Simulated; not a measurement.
# CaO (Fm-3m): Ag_Ca, q = +1, part 2 of 2

One charge state (+1) of a substitutional impurity in CaO (Fm-3m), run in a cell of 54 host atoms with 1 Ca taken out and 1 Ag put in.

Plane-wave PAW DFT, r2SCAN; relaxation and single points of a defect supercell at fixed charge in a uniform background.

So far: The starting structure; Relaxation, r2SCAN; Relaxation.

## (4) Levels and charges at this geometry

Level of this step: plane-wave PAW DFT, r2SCAN; single point of a charged defect supercell on the structure relaxed with r2SCAN; PAW set soft_1.

Defect states can disperse in a cell of this size, so the energy is taken again at a 2×2×2 shifted mesh, on the relaxed structure. This run also reports how far each state near the gap is spread.

The sampling is now a 2×2×2 shifted mesh.

qp1.point/input.yaml reads:

```yaml
crystal:
  checkpoint: "../qp1.relax_smeared.run"
  host: checkpoint
total_charge: 1
basis:
  ecutwfc: 500
  xc_grid: 2
hamiltonian:
  xc: r2scan
  pseudopotentials: { kind: paw, paw: { folder: soft_1 } }
kpoints:
  mp_grid: { grid: [2, 2, 2], shift: [0.5, 0.5, 0.5] }
scf:
  occupations: { method: fermi_dirac, width: 0.01 }
  max_iter: 80
output:
  forces: true
  eigenvalues: true
  charged_corrections:
    epsilon: 3.85
    static_epsilon: 16.67
    defect_position: [0.666667, 0.666667, 0.333333]
  eigenstates: { localisation: true }
  populations: true
  band_densities: [{ bands: [v1, v1] }, { bands: [c1, c1] }]
  write_density: true
  write_potential: true
  volumetric_format: npy
checkpoint:
  read: "../qp1.relax_smeared.run"
  write: "../qp1.point.run"
  compress: false
  write_wavefunctions: false
  write_every: 100000
```

The run is started by

```bash
> dft run input.yaml --threads 4 --pin off --max-ram 15073MiB --backend cpu --events-out ev --progress --plain --runs-dir out
```

Numbers of over 12 decimals in the logs are rounded to 6 here.

The log of the run:

```text
[...]
crystal.checkpoint: the structure is that of <dir>, a `relax` run, at its step 11: its result, under r2scan at a charge of 1 e; 54 atoms read, 0 with a starting moment; crystal.structure_sha256 for this input is
[...]
Crystal: 54 atoms, lattice volume = 744.345 Å³
Basis set: ecut = 500 eV, 18883 PW (Γ), exchange–correlation on 150×150×150 points (8 copies of the dense FFT grid, shifted against one another)
Bands: 274, of which v1, the nominal top of the filled ones, is band 220 counted from 1 (219 counted from 0)
Symmetry: 1 space group operations
[...]
k-points: 4 of 8 (time reversal used)
[...]
Stability of the state it starts from, as read at its close in the unpolarized treatment: not read negative (Ritz values of 1 − χ₀K, real part plus size of imaginary part, from 1.0 to 1.4, by its mixing steps under no symmetry)
[...]
SCF iter   8: F=-70424.277887 eV  HF=-70424.277887 eV  |F-HF|=1.41e-9  |Δ(HF+E_count)|=   4.05e-8  Δρ=1.53e-6  dr2=1.20e-8  dr2_τ=1.13e-9  ethr=2.27e-11  ⟨swp⟩=21.0  Hψ=8909  notcnv=0
SCF 1 converged in 8 iterations: F = -70424.277887 eV  dr2 = 1.20e-8
[...]
SCF converged after 8 iterations
Free energy (F): -70424.277887 eV
[...]
Internal energy: -70424.277887 eV  (E = F + TS)
E sigma→0 (E₀):  -70424.277887 eV
Fermi energy:    7.919141 eV
[...]
--- Forces (eV/Å), atoms counted from 1 ---
  atom   1  Ca    -0.00411909     0.02360374     0.00555526
  atom   2  O     -0.00601984    -0.00107413    -0.00036176
  [... 6 atoms left out ...]
  atom   9  Ca    -0.00875303     0.00357085     0.00024846
  [... 3 atoms left out ...]
  atom  13  Ca    -0.00680576    -0.00118019     0.00246428
  [... 14 atoms left out ...]
  atom  28  O     -0.00469205     0.02713643     0.01165836
  [... 3 atoms left out ...]
  atom  32  O     -0.02284645     0.00952824     0.02861410
  [... 1 atom left out ...]
  atom  34  O     -0.00554233     0.00065330     0.00106766
  [... 9 atoms left out ...]
  atom  44  O      0.00662413    -0.00111563     0.00046237
  atom  45  Ca    -0.00348116     0.00129839    -0.00000473
  atom  46  O      0.02059193    -0.01162068    -0.03419503
  [... 3 atoms left out ...]
  atom  50  O      0.00653985    -0.02867609    -0.01050348
  atom  51  Ag    -0.00088286    -0.00188300    -0.00041609
  [... 3 atoms left out ...]
  max |Σ_I F_I| component: 1.68e-2 eV/Å
--- Charged-cell corrections in eV (Makov–Payne, q = +1.000 e, ε = 3.850 of the electrons, 16.670 with the ions) ---
[...]
E_corr1          = +0.595995  (monopole, q²α_M/2εL)
  F Makov-Payne    = n/a  (the rows are of the electrons' constant alone; dft place-levels tells what screens the charge)
[...]
--- Band table (eV) ---
[...]
[... further k-points left out ...]
--- Löwdin populations: 54 sites ---
  site symbol       q [e]
     0     Ca      8.3314
     1      O      7.3618
  [... 6 atoms left out ...]
     8     Ca      8.3312
  [... 3 atoms left out ...]
    12     Ca      8.3312
  [... 14 atoms left out ...]
    27      O      7.2601
  [... 3 atoms left out ...]
    31      O      7.2604
  [... 1 atom left out ...]
    33      O      7.1176
  [... 9 atoms left out ...]
    43      O      7.1176
    44     Ca      8.3313
    45      O      7.2603
  [... 3 atoms left out ...]
    49      O      7.2602
    50     Ag     17.8933
  [... 3 atoms left out ...]
  spilling = 0.017208 (of n_electrons = 440.000000)
--- Band densities, each state counted as filled ---
  window                                       electrons  max residual (eV)  cut levels
  bands: [v1, v1]                               2.000000             2.7e-9           0
  bands: [c1, c1]                               2.000000             2.0e-4           0
```

Elapsed: 41 s, on 4 threads of Intel Xeon 6975P-C (Granite Rapids), shared host; peak memory 4.9 GiB.

The column dr2 measures how far the density is from self-consistency, as an energy; F and HF (Harris–Foulkes) agree once it is small.

Under r2SCAN at a 2×2×2 shifted mesh the largest force component on this structure is 0.03 eV/Å.

From eigenstates.tsv, first k-point; energies on the run's zero. The participation number counts the atoms that a state is spread over, of 54; bands count from 0.

```csv
spin,band,energy (eV),occupation,participation,largest share on,share
both,214,7.213,2.00,19.3,O14,0.09
both,215,7.214,2.00,21.3,O24,0.08
both,216,7.319,2.00,24.5,O8,0.06
both,217,7.437,2.00,26.3,O52,0.05
both,218,7.463,2.00,23.1,O52,0.06
both,219,7.687,2.00,6.9,Ag51,0.22
both,220,8.163,0.00,5.9,Ag51,0.32
both,221,12.327,0.00,44.2,Ca7,0.03
both,222,12.335,0.00,43.7,Ca7,0.04
both,223,12.363,0.00,42.4,Ca5,0.03
both,224,12.779,0.00,40.8,Ca7,0.05
```

Under r2SCAN at the first k-point of a 2×2×2 shifted mesh, the highest filled state is spread over 7 of 54 atoms, and the lowest empty one, 0.48 eV above it, is spread over 6 of 54 atoms.

Valence electrons by atom (Löwdin), nearest atoms first, with the excess over far atoms of the same element, which can also hold differences between inequivalent host sites (the log counts sites from 0):

```csv
atom,distance from the centre (Å),electrons,excess
Ag51,0.01,17.893,-
O44,2.07,7.118,-0.243
O34,2.08,7.118,-0.243
O28,2.45,7.260,-0.101
O46,2.45,7.260,-0.101
O50,2.46,7.260,-0.101
O32,2.46,7.260,-0.100
Ca9,3.38,8.331,-0.002
```

Smooth density of the highest filled band in the ac plane at fractional y = 0.667, through the centre, with atoms of Ca and Ag within 0.45 Å of it.

Values in Å⁻³, 13 rows by 16 columns, each cell a mean:
```
0.00 0.00 0.00 0.00 0.00 0.00 0.00 0.00 0.00 0.00 0.00 0.00 0.00 0.00 0.00 0.00
0.00 0.00 0.00 0.00 0.00 0.00 0.00 0.00 0.00 0.00 0.00 0.00 0.00 0.00 0.00 0.00
0.00 0.00 0.00 0.00 0.00 0.00 0.00 0.00 0.00 0.00 0.00 0.00 0.00 0.00 0.00 0.00
0.00 0.00 0.00 0.00 0.00 0.00 0.00 0.00 0.00 0.00 0.00 0.00 0.00 0.00 0.00 0.00
0.00 0.00 0.00 0.00 0.00 0.00 0.00 0.00 0.00 0.00 0.00 0.00 0.00 0.00 0.00 0.00
0.00 0.00 0.00 0.00 0.00 0.00 0.00 0.00 0.00 0.00 0.00 0.00 0.00 0.00 0.00 0.00
0.00 0.00 0.00 0.00 0.00 0.00 0.00 0.00 0.00 0.00 0.00 0.00 0.00 0.00 0.00 0.00
0.00 0.00 0.00 0.00 0.00 0.00 0.00 0.00 0.00 0.05 0.06 0.03 0.00 0.00 0.00 0.00
0.00 0.00 0.00 0.00 0.00 0.00 0.00 0.00 0.00 0.04 0.35 0.22 0.00 0.00 0.00 0.00
0.00 0.00 0.00 0.00 0.00 0.00 0.00 0.00 0.00 0.00 0.07 0.06 0.03 0.00 0.00 0.00
0.00 0.00 0.00 0.00 0.00 0.00 0.00 0.00 0.00 0.00 0.00 0.00 0.00 0.00 0.00 0.00
0.00 0.00 0.00 0.00 0.00 0.00 0.00 0.00 0.00 0.00 0.00 0.00 0.00 0.00 0.00 0.00
0.00 0.00 0.00 0.00 0.00 0.00 0.00 0.00 0.00 0.00 0.00 0.00 0.00 0.00 0.00 0.00
```
Columns run along a (10.2 Å), rows up along c (10.2 Å). Atoms in or near the plane, at fractional coordinates: Ca at (0.00, 0.00), Ca at (0.00, 0.33), Ca at (0.00, 0.67), Ca at (0.33, 0.00), Ca at (0.33, 0.33), Ca at (0.33, 0.67), Ca at (0.66, 0.00), Ag at (0.67, 0.33), Ca at (0.67, 0.67).

Smooth density of the lowest empty band in the ac plane at fractional y = 0.667, through the centre, with atoms of Ca and Ag within 0.45 Å of it.

Ten steps, logarithmic in the rise over the least value, from '0' (0.00 Å⁻³) to '9' (0.67 Å⁻³), each cell a mean:
```
00000000000000000000000000000
00000000000000000000000000000
00000000000000000000000000000
00000000000000000000000000000
00000000000000000000000000000
00000000000000000000000000000
00000000000000000000000000000
00000000000000000000000000000
00000000000000000000000000000
00000000000000000000000000000
00000000000000000000000000000
00000000000000000000000000000
00000000000000000000000000000
00000000000000000352000000000
00000000000000012588431000000
00000000000000014689864100000
00000000000000001469964200000
00000000000000000104750100000
00000000000000000000220000000
00000000000000000000000000000
00000000000000000000000000000
00000000000000000000000000000
00000000000000000000000000000
00000000000000000000000000000
```
Columns run along a (10.2 Å), rows up along c (10.2 Å). Atoms in or near the plane, at fractional coordinates: Ca at (0.00, 0.00), Ca at (0.00, 0.33), Ca at (0.00, 0.67), Ca at (0.33, 0.00), Ca at (0.33, 0.33), Ca at (0.33, 0.67), Ca at (0.66, 0.00), Ag at (0.67, 0.33), Ca at (0.67, 0.67).

Electrostatic potential energy in the ac plane at fractional y = 0.667, through the centre, with atoms of Ca and Ag within 0.45 Å of it. With pseudopotentials it is smooth inside the atoms' cores, unlike the true potential.

Ten even steps from '0' (-57 eV) to '9' (12 eV), each cell a mean:
```
01489998510168999730047999972
54689999864478999986457999997
88899999998889999999888999999
99999999999999999999999999999
99999999999999999999999999999
89999987778999998777899999877
36899986224799998522589999731
02699986100489998500058999730
01589998510268999740037999962
54689999864478999985457999997
88899999998889999999888999999
99999999999999999999999999999
99999999999999999999999999999
89999987678999998667899999877
36899986224799997555689999731
02699996100389998568658999730
01489998510268999756657999962
54689999864478999976557999997
88899999998889999999888999999
99999999999999999999999999999
99999999999999999999999999999
89999987678999998767899999876
36899986224799997412589999731
02699996100389998400158999730
```
Columns run along a (10.2 Å; values clipped at the 3rd and 97th percentile), rows up along c (10.2 Å). Atoms in or near the plane, at fractional coordinates: Ca at (0.00, 0.00), Ca at (0.00, 0.33), Ca at (0.00, 0.67), Ca at (0.33, 0.00), Ca at (0.33, 0.33), Ca at (0.33, 0.67), Ca at (0.66, 0.00), Ag at (0.67, 0.33), Ca at (0.67, 0.67).

From the caveats of place-levels on the r2SCAN run of this state at a 2×2×2 shifted mesh, each cut to its opening words:

- charge +1: its alignment with the host at atomic sites is doubtful: the cell is too small to show whether the defect's potential has decayed: take a larger one

## (5) What came out

```yaml
charge: +1
total_moment: none, the run has no spin polarisation
energy_over_the_lowest_state_of_this_charge_uncorrected: 0.27 eV
energy_gained_in_the_first_finished_relaxation_of_this_state_as_set_up: 0.92 eV, from the randomly displaced start
largest_displacement_from_the_ideal_sites: 0.32 Å
neighbours_of_ag51: O 2.08, O 2.08, O 2.46, O 2.46, O 2.46, O 2.46 Å
correction_by_place_levels_image_charge_and_alignment_r2scan: 0.26 eV
move_of_ag51_off_its_site: 0.00 Å
highest_filled_state_at_the_first_k_point: spread over 7 of 54 atoms
lowest_empty_state_at_the_first_k_point: 0.48 eV above it, spread over 6 of 54 atoms
```

At charge +1 the cell relaxes by 0.92 eV from its start (a figure that depends in part on that start) in its first finished relaxation; after the last one (r2SCAN) atoms stand up to 0.32 Å from the ideal sites; at the first k-point the highest filled state is spread over 7 of 54 atoms and the lowest empty one lies 0.48 eV above it. place-levels (r2SCAN) holds charge +1 at 2 μB (lowest) and 0 μB (0.27 eV over the lowest), and puts (+1/0) at 0.49 eV above the valence top, with a gap of 4.20 eV. Another run of this charge, with another spin or start, lies 0.27 eV lower under r2SCAN at a 2×2×2 shifted mesh, so this is not the ground state. The energy fell by 0.923 eV from the randomly displaced start; against the sites as typed, O34 ends farthest off, by 0.32 Å, once the mean shift is taken out. Fixed occupations did not converge here, and a width of 0.01 eV did. Limits: r2SCAN makes the gap too small and tends to spread out bound carriers; spin–orbit coupling, which can matter with heavy atoms, is left out.

[Logs are printed without paths, hosts, clocks, repeated set-up lines and the standing remarks that a program may print on its own settings, such as how far it seeks lower states.]

[Hosts, paths, dates, database ids (printed as entryN), source tags and the programs' standing remarks are cut or masked in the printed files.]

[A defect's name tells the site on which it was built; relaxed atoms can leave that site.]

[For some hosts the program warned that the k-mesh of the response run may be too coarse for force constants and the static dielectric constant; such warnings are not shown here.]
